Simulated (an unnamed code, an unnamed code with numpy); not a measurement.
# SiO2 (Quartz high): deformation potentials from strained cells, part 2 of 2

Aim: how do the band edges of SiO2 (Quartz high) move and split under small strains? The cell was relaxed beforehand at this level; its volume lies 4.4 % over that of the starting entry.

unnamed code; DFT PBEsol, scalar-relativistic, plane waves, PAW; PAW set soft_1.

So far. Step 5 (Strained cell: uniform, -0.5 %): The pressure is 2.07 GPa.

The database entry behind the starting cell is an old determination (1926), so it need not match the best structure at ambient conditions.

### Step 8. Strained cell: along z, +0.5 %

A stretch along z gives the potentials and stresses for that axis.

The cell differs from the one that the last finished run ended in (a 5.055 → 5.081 Å, c 5.560 → 5.587 Å; other edges change by under 0.2 %).

Contents of input.yaml:

```yaml
crystal:
  lattice:
    - [5.0808409982, 0.0, 0.0]
    - [-2.5404204991, 4.4001373771, 0.0]
    - [0.0, 0.0, 5.5874764298]
  atoms:
    - { symbol: Si, position: [0.5, 0.5, 0.3333333333] }
    - { symbol: Si, position: [0.0, 0.5, 0.6666666667] }
    - { symbol: Si, position: [0.5, 0.0, 0.0] }
    - { symbol: O, position: [0.2077296705, 0.7922703295, 0.8333333333] }
    - { symbol: O, position: [0.415459341, 0.2077296705, 0.1666666667] }
    - { symbol: O, position: [0.2077296705, 0.415459341, 0.5] }
    - { symbol: O, position: [0.7922703295, 0.2077296705, 0.8333333333] }
    - { symbol: O, position: [0.584540659, 0.7922703295, 0.1666666667] }
    - { symbol: O, position: [0.7922703295, 0.584540659, 0.5] }
kpoints:
  mp_grid: { grid: [6, 6, 4] }
hamiltonian:
  xc: pbesol
  pseudopotentials: { kind: paw, paw: { folder: soft_1 }, xc_functional: pbe }
scf:
  occupations: { method: gaussian, width: 0.01 }
  n_extra_bands: 9
output:
  forces: true
  stress: true
  eigenvalues: true
  eigenstates: { kpoints: [[0.0, 0.0, 0.0], [0.0, 0.0, -0.423262527]] }
  write_potential: true
  volumetric_format: npy
basis:
  ecutwfc: 600.0
relax:
  adjacent_minimum: "off"
  f_tol: 0.002
  max_steps: 30
```

On the command line:

```
> dft run input.yaml --threads 8 --pin off --max-ram 16384MiB --backend cpu --events-out ev --progress --plain --runs-dir out
```

Numbers of over 12 decimals in the logs are rounded to 6 here.

What it wrote:

```text
[...]
Crystal: 9 atoms, lattice volume = 124.916 Å³
Basis set: ecut = 600 eV, 4157 PW (Γ), exchange–correlation on 90×90×90 points (8 copies of the dense FFT grid, shifted against one another)
Bands: 33, of which v1, the nominal top of the filled ones, is band 24 counted from 1 (23 counted from 0)
Symmetry: 12 space group operations
[...]
- { symbol: Si, position: [0.5, 0.5, 0.333333] }
    - { symbol: Si, position: [0.0, 0.5, 0.666667] }
    - { symbol: Si, position: [0.5, 0.0, 0] }
    - { symbol: O, position: [0.208096, 0.791904, 0.833333] }
    - { symbol: O, position: [0.416193, 0.208096, 0.166667] }
    - { symbol: O, position: [0.208096, 0.416193, 0.5] }
    - { symbol: O, position: [0.791904, 0.208096, 0.833333] }
    - { symbol: O, position: [0.583807, 0.791904, 0.166667] }
    - { symbol: O, position: [0.791904, 0.583807, 0.5] }
[key lines of the parts left out:]
SCF converged after 2 iterations
Free energy (F): -5239.836661 eV
Fermi energy:    4.374776 eV
P = ⅓ Tr σ = -0.7067 GPa (-7.067 kbar)
```

It took 7.1 s on 8 threads of Arm Neoverse V2, shared host; peak memory 0.66 GiB.

From the run's Fermi level; bands 1 to 24 are filled. Levels at the listed points:

```
k1  k2       k3  band 22 (eV)  band 23 (eV)  band 24 (eV)  band 25 (eV)  band 26 (eV)  band 27 (eV)
 0   0        0        -3.217        -3.217        -2.935         2.763         6.025         6.025
 0   0  -0.4233        -3.084         -2.79        -2.753         4.162         4.999         5.563
```

### Step 9. Strained cell: along z, -0.5 %

The opposite sign, so that central differences cancel the even orders.

The cell differs from the one that the last finished run ended in (c 5.587 → 5.532 Å).

input.yaml, as its differences from that of step 8:

```diff
@@ -4,3 +4,3 @@
     - [-2.5404204991, 4.4001373771, 0.0]
-    - [0.0, 0.0, 5.5874764298]
+    - [0.0, 0.0, 5.5318796494]
   atoms:
```

What it wrote:

```text
[...]
Crystal: 9 atoms, lattice volume = 123.673 Å³
Basis set: ecut = 600 eV, 4109 PW (Γ), exchange–correlation on 90×90×90 points (8 copies of the dense FFT grid, shifted against one another)
Bands: 33, of which v1, the nominal top of the filled ones, is band 24 counted from 1 (23 counted from 0)
Symmetry: 12 space group operations
[...]
- { symbol: Si, position: [0.0, 0.5, 0.666667] }
    - { symbol: Si, position: [0.5, 0, 0] }
    - { symbol: O, position: [0.207364, 0.792636, 0.833333] }
    - { symbol: O, position: [0.414729, 0.207364, 0.166667] }
    - { symbol: O, position: [0.207364, 0.414729, 0.500000] }
    - { symbol: O, position: [0.792636, 0.207364, 0.833333] }
    - { symbol: O, position: [0.585271, 0.792636, 0.166667] }
    - { symbol: O, position: [0.792636, 0.585271, 0.500000] }
[key lines of the parts left out:]
SCF converged after 2 iterations
Free energy (F): -5239.836655 eV
Fermi energy:    4.473539 eV
P = ⅓ Tr σ = 0.7179 GPa (7.179 kbar)
```

The job ended after 7.1 s (8 threads; peak memory 0.66 GiB; 51 s of CPU time).

From the run's Fermi level; bands 1 to 24 are filled. Levels at the listed points:

```csv
k1,k2,k3,band 22 (eV),band 23 (eV),band 24 (eV),band 25 (eV),band 26 (eV),band 27 (eV)
0,0,0,-3.249,-3.249,-2.978,2.788,6.046,6.046
0,0,-0.4233,-3.089,-2.824,-2.781,4.2,5.04,5.585
```

### Step 10. Deformation potentials

Levels of different cells share no zero. Differences between bands need none; single edges are taken against the potential at the nuclei.

This step: DFT PBEsol, scalar-relativistic, plane waves, PAW; PAW set soft_1 (unnamed code with numpy post-processing).

Numbers from this step:

* modulus for uniform scaling (Voigt): 135.7 GPa
* conduction volume potential: -1.95 eV, from the electrostatic potential at the nuclei
* valence volume potential: 2.45 eV, from the electrostatic potential at the nuclei
* longitudinal constants: 194.7, 194.7, 194.5 GPa, along x, y and z of the run's Cartesian frame, ions relaxed
* bulk modulus: 134.6 GPa
* volume deformation potential of the gap: -4.4 eV, dE_gap/dlnV

Central differences at +-0.005; hydro per unit volume strain; mean over a degenerate set; potential at the nuclei: smooth potential under a Gaussian of 0.2 Å, mean over atoms; neither reference gives absolute potentials; axial rows are left out, since a level close to the edge can cross it under strain. Deformation, by row:

```csv
strain,band,point,kx (Å⁻¹),ky (Å⁻¹),kz (Å⁻¹),"dE/d(strain), from the electrostatic potential at the nuclei (eV)",the same from the deepest semicore band (eV),lowest branch less the mean (eV),highest branch less the mean (eV)
hydro,conduction,Γ,0,0,0,-1.95,-,-,-
hydro,valence,Γ-A 0.85,0,0,-0.478,2.45,-,-,-
```

One per cent more volume, by uniform scaling, moves the gap of 5.54 eV by -44 meV.

### Step 11. Summary of results

```json
{
 "modulus for uniform scaling (Voigt)": "135.7 GPa",
 "conduction volume potential": "-1.95 eV, from the electrostatic potential at the nuclei",
 "valence volume potential": "2.45 eV, from the electrostatic potential at the nuclei",
 "longitudinal constants": "194.7, 194.7, 194.5 GPa, along x, y and z of the run's Cartesian frame, ions relaxed",
 "bulk modulus": "134.6 GPa",
 "volume deformation potential of the gap": "-4.4 eV, dE_gap/dlnV"
}
```

The gap changes by -4.40 eV per unit of uniform volume strain; no pressure coefficient is given, since the simple scheme used here fails for monoclinic and triclinic cells, for very soft cells and where levels near the edge can cross. Uniform shrinking of the cell opens the gap. Differences between bands need no reference. Shifts of a single edge depend on the reference, and the one used here is not absolute. A zone-centre mode is imaginary: this structure is unstable and would distort. The PAW files were made for PBE, whichever functional acts on the valence electrons.

[Launcher and loader lines and one remark on files are left out of these logs.]

[Logs are printed without paths, hosts, clocks, repeated set-up lines and the standing remarks that a program may print on its own settings, such as how far it seeks lower states.]

[Hosts, paths, dates, database ids (printed as entryN), source tags and the programs' standing remarks are cut or masked in the printed files.]
